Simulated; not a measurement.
# V: the spin part of the Knight shift

Wanted: spin susceptibility and spin part of the Knight shift of V, from the response to a Zeeman field.

Main program and level: unnamed code; DFT, PBE, plane-wave PAW, default files (PAW set soft_2), collinear spin, scalar-relativistic.

## (1) The structure

Symmetry: Im-3m, No. 229, cubic system. The conventional cell has a = 3.029 Å, b = 3.029 Å, c = 3.029 Å, α = 90.00°, β = 90.00°, γ = 90.00°. Nearest to V lie 8 V at 2.62 Å.

The cell is an entry of the Crystallography Open Database; it need not be the form that is stable at ambient conditions.

## (2) The crystal in a Zeeman field

A field acting on the spins alone polarises the electrons at the Fermi level, and through exchange the cores. The spin density that this leaves at a nucleus gives the contact field (2μ₀/3) μB ρ_s, and its ratio to B is the isotropic contact shift K; the spin-dipolar anisotropy is not included. The field, 300 T, is far above laboratory fields so that the moment stands clear of numerical noise; it splits the spins by 35 meV, against a smearing of 70 meV. The net moment comes from states near the Fermi level, so the mesh must be dense.

input.yaml reads:

```yaml
crystal:
  lattice:
    - [-1.51435, 1.51435, 1.51435]
    - [1.51435, -1.51435, 1.51435]
    - [1.51435, 1.51435, -1.51435]
  atoms:
    - { symbol: V, position: [0.0, 0.0, 0.0] }
kpoints:
  mp_grid: { grid: [30, 30, 30] }
scf:
  lower_state_search: "off"
  occupations: { method: fermi_dirac, width: 0.07 }
  convergence: { dr2_threshold: 1.0e-10 }
hamiltonian:
  xc: pbe
output:
  efg: { contact_densities: true, quadrupole_moments_barn: { V: -0.052 } }
  forces: true
  dos: { de: 0.02 }
  write_density: true
  write_potential: true
  elf: true
  volumetric_format: npy
magnetization:
  spin_polarized: true
  magnetic_field: 300
```

Launch:

```sh
> dft run input.yaml --threads 2 --pin off --max-ram 4096MiB --backend cpu --events-out ev --progress --plain --runs-dir out
```

Numbers of over 12 decimals in the logs are rounded to 6 here.

Log:

```text
[a pick of lines, long numbers rounded; other set-up, energy and force rows are left out]
Functional definition: PBE
Basis set: ecut = 420 eV, 249 PW (Γ), exchange–correlation on 36×36×36 points (8 copies of the dense FFT grid, shifted against one another)
Symmetry: 48 space group operations
k-points: 752 of 27000
SCF iter   1: F=—  HF=-2911.348387 eV  |F-HF|=—  |Δ(HF+E_count)|=         —  Δρ=1.34e-1 (↑8.85e-2 ↓1.34e-1)  dr2=5.03e-1  dr2_m=1.51e0  M=1.791 μB ∫|m|=1.791 μB  ethr=3.10e-3  ⟨swp⟩=4.1  Hψ=84839  notcnv=0
SCF iter   2: F=—  HF=-2912.441702 eV  |F-HF|=—  |Δ(HF+E_count)|=         —  Δρ=9.41e-2 (↑9.41e-2 ↓3.68e-2)  dr2=8.78e-1  dr2_m=4.28e-1  M=0.852 μB ∫|m|=0.852 μB  β_m=0.30  ethr=3.10e-3  ⟨swp⟩=1.5  Hψ=33350  notcnv=0  defer=790
preconditioner: auto → none  [metal: Δε(μ)=0.002 eV  Ē_g=8.655 eV  σ=0.070 eV  W_gap=0.01  n_scr=0 (ndim 8)  ℏωp=22.3 eV  f_vac=0.000  D(μ)=1.14/eV (n_scr^D=12)]
SCF iter   3: F=—  HF=-2912.271166 eV  |F-HF|=—  |Δ(HF+E_count)|=   1.71e-1  Δρ=4.58e-2 (↑4.58e-2 ↓3.96e-2)  dr2=3.58e-2  dr2_m=2.20e-1  M=0.805 μB ∫|m|=0.805 μB  β_m=0.30  ethr=3.10e-3  ⟨swp⟩=2.7  Hψ=33638  notcnv=0  defer=790
SCF iter   4: F=—  HF=-2912.315457 eV  |F-HF|=—  |Δ(HF+E_count)|=   4.43e-2  Δρ=3.46e-2 (↑3.14e-2 ↓3.46e-2)  dr2=5.82e-3  dr2_m=1.34e-1  M=0.744 μB ∫|m|=0.744 μB  β_m=0.30  ethr=2.76e-4  ⟨swp⟩=2.1  Hψ=31634  notcnv=0  defer=754
SCF iter   5: F=—  HF=-2912.348901 eV  |F-HF|=—  |Δ(HF+E_count)|=   3.34e-2  Δρ=2.63e-2 (↑2.63e-2 ↓2.60e-2)  dr2=5.05e-5  dr2_m=8.69e-2  M=0.686 μB ∫|m|=0.686 μB  β_m=0.30  ethr=4.47e-5  ⟨swp⟩=3.0  Hψ=33031  notcnv=0  defer=754
SCF iter   6: F=—  HF=-2912.368348 eV  |F-HF|=—  |Δ(HF+E_count)|=   1.94e-2  Δρ=2.12e-2 (↑2.10e-2 ↓2.12e-2)  dr2=3.05e-5  dr2_m=5.68e-2  M=0.639 μB ∫|m|=0.639 μB  β_m=0.30  ethr=3.88e-7  ⟨swp⟩=2.0  Hψ=27285  notcnv=0  defer=754
SCF iter   7: F=—  HF=-2912.381196 eV  |F-HF|=—  |Δ(HF+E_count)|=   1.28e-2  Δρ=1.74e-2 (↑1.73e-2 ↓1.74e-2)  dr2=1.14e-6  dr2_m=3.81e-2  M=0.597 μB ∫|m|=0.597 μB  β_m=0.30  ethr=2.34e-7  ⟨swp⟩=2.0  Hψ=27283  notcnv=0  defer=754
SCF iter   8: F=—  HF=-2912.389888 eV  |F-HF|=—  |Δ(HF+E_count)|=   8.69e-3  Δρ=1.45e-2 (↑1.45e-2 ↓1.44e-2)  dr2=1.38e-6  dr2_m=2.66e-2  M=0.559 μB ∫|m|=0.559 μB  β_m=0.30  ethr=8.76e-9  ⟨swp⟩=2.3  Hψ=28973  notcnv=0  defer=751
SCF iter   9: F=—  HF=-2912.396021 eV  |F-HF|=—  |Δ(HF+E_count)|=   6.13e-3  Δρ=1.24e-2 (↑1.24e-2 ↓1.22e-2)  dr2=2.24e-6  dr2_m=1.93e-2  M=0.524 μB ∫|m|=0.524 μB  β_m=0.38  ethr=8.76e-9  ⟨swp⟩=2.2  Hψ=28216  notcnv=0  defer=751
SCF iter  10: F=—  HF=-2912.410450 eV  |F-HF|=—  |Δ(HF+E_count)|=   1.44e-2  Δρ=6.82e-3 (↑6.82e-3 ↓6.69e-3)  dr2=4.54e-6  dr2_m=5.81e-3  M=0.383 μB ∫|m|=0.383 μB  β_m=0.82  ethr=8.76e-9  ⟨swp⟩=3.5  Hψ=36614  notcnv=0  defer=751
SCF iter  11: F=—  HF=-2912.418279 eV  |F-HF|=—  |Δ(HF+E_count)|=   7.83e-3  Δρ=1.93e-3 (↑1.77e-3 ↓1.93e-3)  dr2=5.15e-6  dr2_m=4.37e-4  M=0.192 μB ∫|m|=0.192 μB  β_m=0.91  ethr=8.76e-9  ⟨swp⟩=3.0  Hψ=37272  notcnv=0  defer=751
SCF iter  12: F=—  HF=-2912.418994 eV  |F-HF|=—  |Δ(HF+E_count)|=   7.15e-4  Δρ=6.56e-4 (↑3.00e-4 ↓6.56e-4)  dr2=5.35e-5  dr2_m=1.71e-5  M=0.097 μB ∫|m|=0.097 μB  β_m=0.70  ethr=8.76e-9  ⟨swp⟩=3.8  Hψ=38218  notcnv=0  defer=742
SCF iter  13: F=—  HF=-2912.419001 eV  |F-HF|=—  |Δ(HF+E_count)|=   7.62e-6  Δρ=2.67e-4 (↑2.67e-4 ↓1.78e-4)  dr2=4.86e-6  dr2_m=5.16e-6  M=0.106 μB ∫|m|=0.106 μB  β_m=0.65  ethr=8.76e-9  ⟨swp⟩=2.1  Hψ=28012  notcnv=0  defer=740
SCF iter  14: F=—  HF=-2912.419008 eV  |F-HF|=—  |Δ(HF+E_count)|=   6.56e-6  Δρ=1.16e-4 (↑1.15e-4 ↓1.16e-4)  dr2=8.85e-9  dr2_m=1.70e-6  M=0.109 μB ∫|m|=0.109 μB  β_m=0.76  ethr=8.76e-9  ⟨swp⟩=2.0  Hψ=26647  notcnv=0  defer=738
SCF iter  15: F=—  HF=-2912.419011 eV  |F-HF|=—  |Δ(HF+E_count)|=   3.30e-6  Δρ=1.62e-5 (↑1.35e-5 ↓1.62e-5)  dr2=2.28e-9  dr2_m=2.76e-8  M=0.114 μB ∫|m|=0.114 μB  β_m=0.88  ethr=6.80e-11  ⟨swp⟩=2.1  Hψ=27905  notcnv=0  defer=738
SCF iter  16: F=—  HF=-2912.419011 eV  |F-HF|=—  |Δ(HF+E_count)|=   6.63e-8  Δρ=1.66e-6 (↑1.43e-6 ↓1.66e-6)  dr2=1.42e-11  dr2_m=2.96e-10  M=0.114 μB ∫|m|=0.114 μB  β_m=0.94  ethr=1.75e-11  ⟨swp⟩=2.0  Hψ=27207  notcnv=0  defer=738
SCF iter  17: F=-2912.419011 eV  HF=-2912.419011 eV  |F-HF|=1.36e-12  |Δ(HF+E_count)|=   1.14e-9  Δρ=5.13e-7 (↑3.23e-7 ↓5.13e-7)  dr2=6.53e-12  dr2_m=2.14e-11  M=0.114 μB ∫|m|=0.114 μB  β_m=0.97  ethr=1.00e-12  ⟨swp⟩=6.8  Hψ=67073  notcnv=0
SCF iter  18: F=-2912.419011 eV  HF=-2912.419011 eV  |F-HF|=1.36e-12  |Δ(HF+E_count)|=  2.09e-11  Δρ=8.38e-8 (↑4.78e-8 ↓8.38e-8)  dr2=3.25e-13  dr2_m=5.05e-13  M=0.114 μB ∫|m|=0.114 μB  ethr=1.00e-12  ⟨swp⟩=3.0  Hψ=55137  notcnv=0
SCF converged after 18 iterations
Magnetization: 0.1144 μB (6.5572 up, 6.4428 down)
Absolute magnetization: 0.1144 μB (∫|ρ↑−ρ↓|, with the PAW one-centre terms)
Per-site moments (μB) at R_I (Å): [(0.090239, 1.081959)]
Free energy (F): -2912.419011 eV
Fermi energy:    15.959141 eV
--- Forces (eV/Å), atoms counted from 1 ---
--- PAW observables at the nuclei: V_zz in 10²¹ V/m², potentials from the cell's mean, atoms counted from 1 ---
  atom   1  V  V_zz =    -0.000000   η = 0.0000   by run symmetry: forbidden   C_q = +0.0000 MHz
            electrostatic potential = -2697.181457 V   contact ρ = 66011.438130 e/Å³   contact ρ_s (e/Å³): all electrons -0.015296, valence +0.118048
--- Band table (eV; the first three rows and the last of 1504) ---
  k-point 0 ↑: bands = ["-47.8414", "-21.1863", "-21.1863", "-21.1863", "9.3691", "16.2844", "16.2844", "16.2844", "18.2509", "18.2509", "36.1864", "36.1864"]
  k-point 1 ↑: bands = ["-47.8395", "-21.1956", "-21.1892", "-21.1863", "9.4130", "16.2659", "16.2811", "16.3153", "18.2288", "18.2521", "36.0935", "36.1787"]
  k-point 2 ↑: bands = ["-47.8339", "-21.2232", "-21.1977", "-21.1865", "9.5434", "16.2116", "16.2689", "16.4075", "18.1680", "18.2559", "35.8199", "36.1424"]
  k-point 751 ↓: bands = ["-47.4256", "-21.6291", "-21.6291", "-21.6291", "13.1323", "13.1323", "19.6044", "19.6044", "19.6044", "25.9312", "25.9312", "25.9312"]
```

It took 37 s on 2 threads of Arm Neoverse N1, shared host; peak memory 0.52 GiB.

The moment is 0.114 μB a cell, a spin susceptibility of 213 × 10⁻⁶ emu per mole of atoms. With 7.769 T for 1 e/Å³:

```
site  nucleus  contact shift (ppm)  from valence states  rest (mostly cores)
   V      51V                 -396                 3060                -3450
```

The split depends on the files: semicore shells that they treat as valence count in the first part.

Spin density in the ac plane of the conventional cell at fractional y = 0.000, with atoms of V within 0.2 Å of it.

Values in e/Å³, 14 rows by 14 columns, each cell a mean:
```
0.08 0.07 0.03 0.01 0.00 0.00 0.00 0.00 0.00 0.00 0.00 0.01 0.04 0.07
0.04 0.04 0.03 0.01 0.00 0.00 0.00 0.00 0.00 0.00 0.01 0.01 0.03 0.04
0.01 0.01 0.01 0.01 0.01 0.00 0.00 0.00 0.00 0.00 0.01 0.01 0.01 0.01
0.00 0.00 0.01 0.01 0.00 0.00 0.00 0.00 0.00 0.00 0.00 0.01 0.01 0.00
0.00 0.00 0.00 0.00 0.00 0.00 0.00 0.00 0.00 0.00 0.00 0.00 0.00 0.00
0.00 0.00 0.00 0.00 0.00 0.00 0.00 0.00 0.00 0.00 0.00 0.00 0.00 0.00
0.00 0.00 0.00 0.00 0.00 0.00 0.00 0.00 0.00 0.00 0.00 0.00 0.00 0.00
0.00 0.00 0.00 0.00 0.00 0.00 0.00 0.00 0.00 0.00 0.00 0.00 0.00 0.00
0.00 0.00 0.00 0.00 0.00 0.00 0.00 0.00 0.00 0.00 0.00 0.00 0.00 0.00
0.00 0.00 0.00 0.00 0.00 0.00 0.00 0.00 0.00 0.00 0.00 0.01 0.00 0.00
0.01 0.01 0.01 0.01 0.00 0.00 0.00 0.00 0.00 0.00 0.01 0.01 0.01 0.01
0.03 0.03 0.02 0.01 0.00 0.00 0.00 0.00 0.00 0.00 0.01 0.01 0.03 0.03
0.08 0.06 0.03 0.01 0.00 0.00 0.00 0.00 0.00 0.00 0.00 0.01 0.04 0.07
0.10 0.08 0.03 0.01 0.00 0.00 0.00 0.00 0.00 0.00 0.00 0.01 0.04 0.08
```
Columns run along a (3.0 Å), rows up along c (3.0 Å), edges of the conventional cell, whose origin can differ from the input's. Atoms in or near the plane, at fractional coordinates: V at (0.00, 0.00).

## (3) Is the response linear?

The shift is a ratio that holds only while the moment grows in step with the field, so the field is doubled.

Changes to input.yaml since step 2:

```diff
@@ -18,9 +18,4 @@
   forces: true
-  dos: { de: 0.02 }
-  write_density: true
-  write_potential: true
-  elf: true
-  volumetric_format: npy
 magnetization:
   spin_polarized: true
-  magnetic_field: 300
+  magnetic_field: 600
```

Log:

```text
[a pick of lines, long numbers rounded; other set-up, energy and force rows are left out]
[...]
Basis set: ecut = 420 eV, 249 PW (Γ), exchange–correlation on 36×36×36 points (8 copies of the dense FFT grid, shifted against one another)
[... 1 set-up line as in the run before ...]
k-points: 752 of 27000
[...]
SCF converged after 16 iterations
Magnetization: 0.2245 μB (6.6123 up, 6.3877 down)
Absolute magnetization: 0.2245 μB (∫|ρ↑−ρ↓|, with the PAW one-centre terms)
Per-site moments (μB) at R_I (Å): [(0.177151, 1.081959)]
Free energy (F): -2912.421963 eV
Fermi energy:    15.967546 eV
--- Forces (eV/Å), atoms counted from 1 ---
[...]
atom   1  V  V_zz =    -0.000000   η = 0.0000   by run symmetry: forbidden   C_q = +0.0000 MHz
[...]
```

It took 28 s on 2 threads; peak memory 0.51 GiB; 42 s of CPU time.

The moment goes from 0.114 to 0.225 μB, a factor of 1.96, and the shift of V from -396 to -382 ppm. The response is linear on all sites, to 3 % of the larger of shift and valence part or 3 ppm; the largest move is +14 ppm, on V.

## (4) Other settings

Each row names what differs in the settings from the first run, the PAW files staying the same unless named (PBE, default files (PAW set soft_2), mesh 30×30×30, fermi dirac smearing of 0.07 eV, cutoff 420 eV, 300 T). Shifts in ppm; times on 2 threads of Arm Neoverse N1, shared host.

```
                          run  time  χ_s (10⁻⁶ emu/mol)     V
                    first run  37 s                 213  -396
mesh 29×29×29, volume × 1.040  30 s                 256  -829
               volume × 0.960  29 s                 182   -20
        r2SCAN, cutoff 500 eV  74 s                 955  -472
          fermi dirac 0.05 eV  28 s                 214  -424
```

## (5) Results

```json
{"51V contact shift": "-396 ppm", "spin susceptibility": "213 × 10⁻⁶ emu per mole of atoms"}
```

What this shows: The spin part of the Knight shift is -396 ppm on V in the first run. No row of the table has a finer mesh on this cell, so the value may still hold a sampling error. Narrowing the smearing to 0.05 eV on the same mesh changes the shift of V by -28 ppm; a narrower smearing also needs a finer mesh, so this mixes a real change with noise. Another functional changes the shift of V by -76 ppm (r2SCAN, with its higher cutoff). Over the rows of this table on the first cell the shift spans -472 to -396 ppm on V. On V the cores give a negative part that outweighs the valence part, as is usual where d states carry the induced moment. 2 further runs of this session (failed, refused or on trial settings) are not shown. The orbital shift is left out; on d- and f-block metals such as V it can be large.

[Logs are printed without paths, hosts, clocks, repeated set-up lines and the standing remarks that a program may print on its own settings, such as how far it seeks lower states.]

[Hosts, paths, dates, database ids (printed as entryN), source tags and the programs' standing remarks are cut or masked in the printed files.]
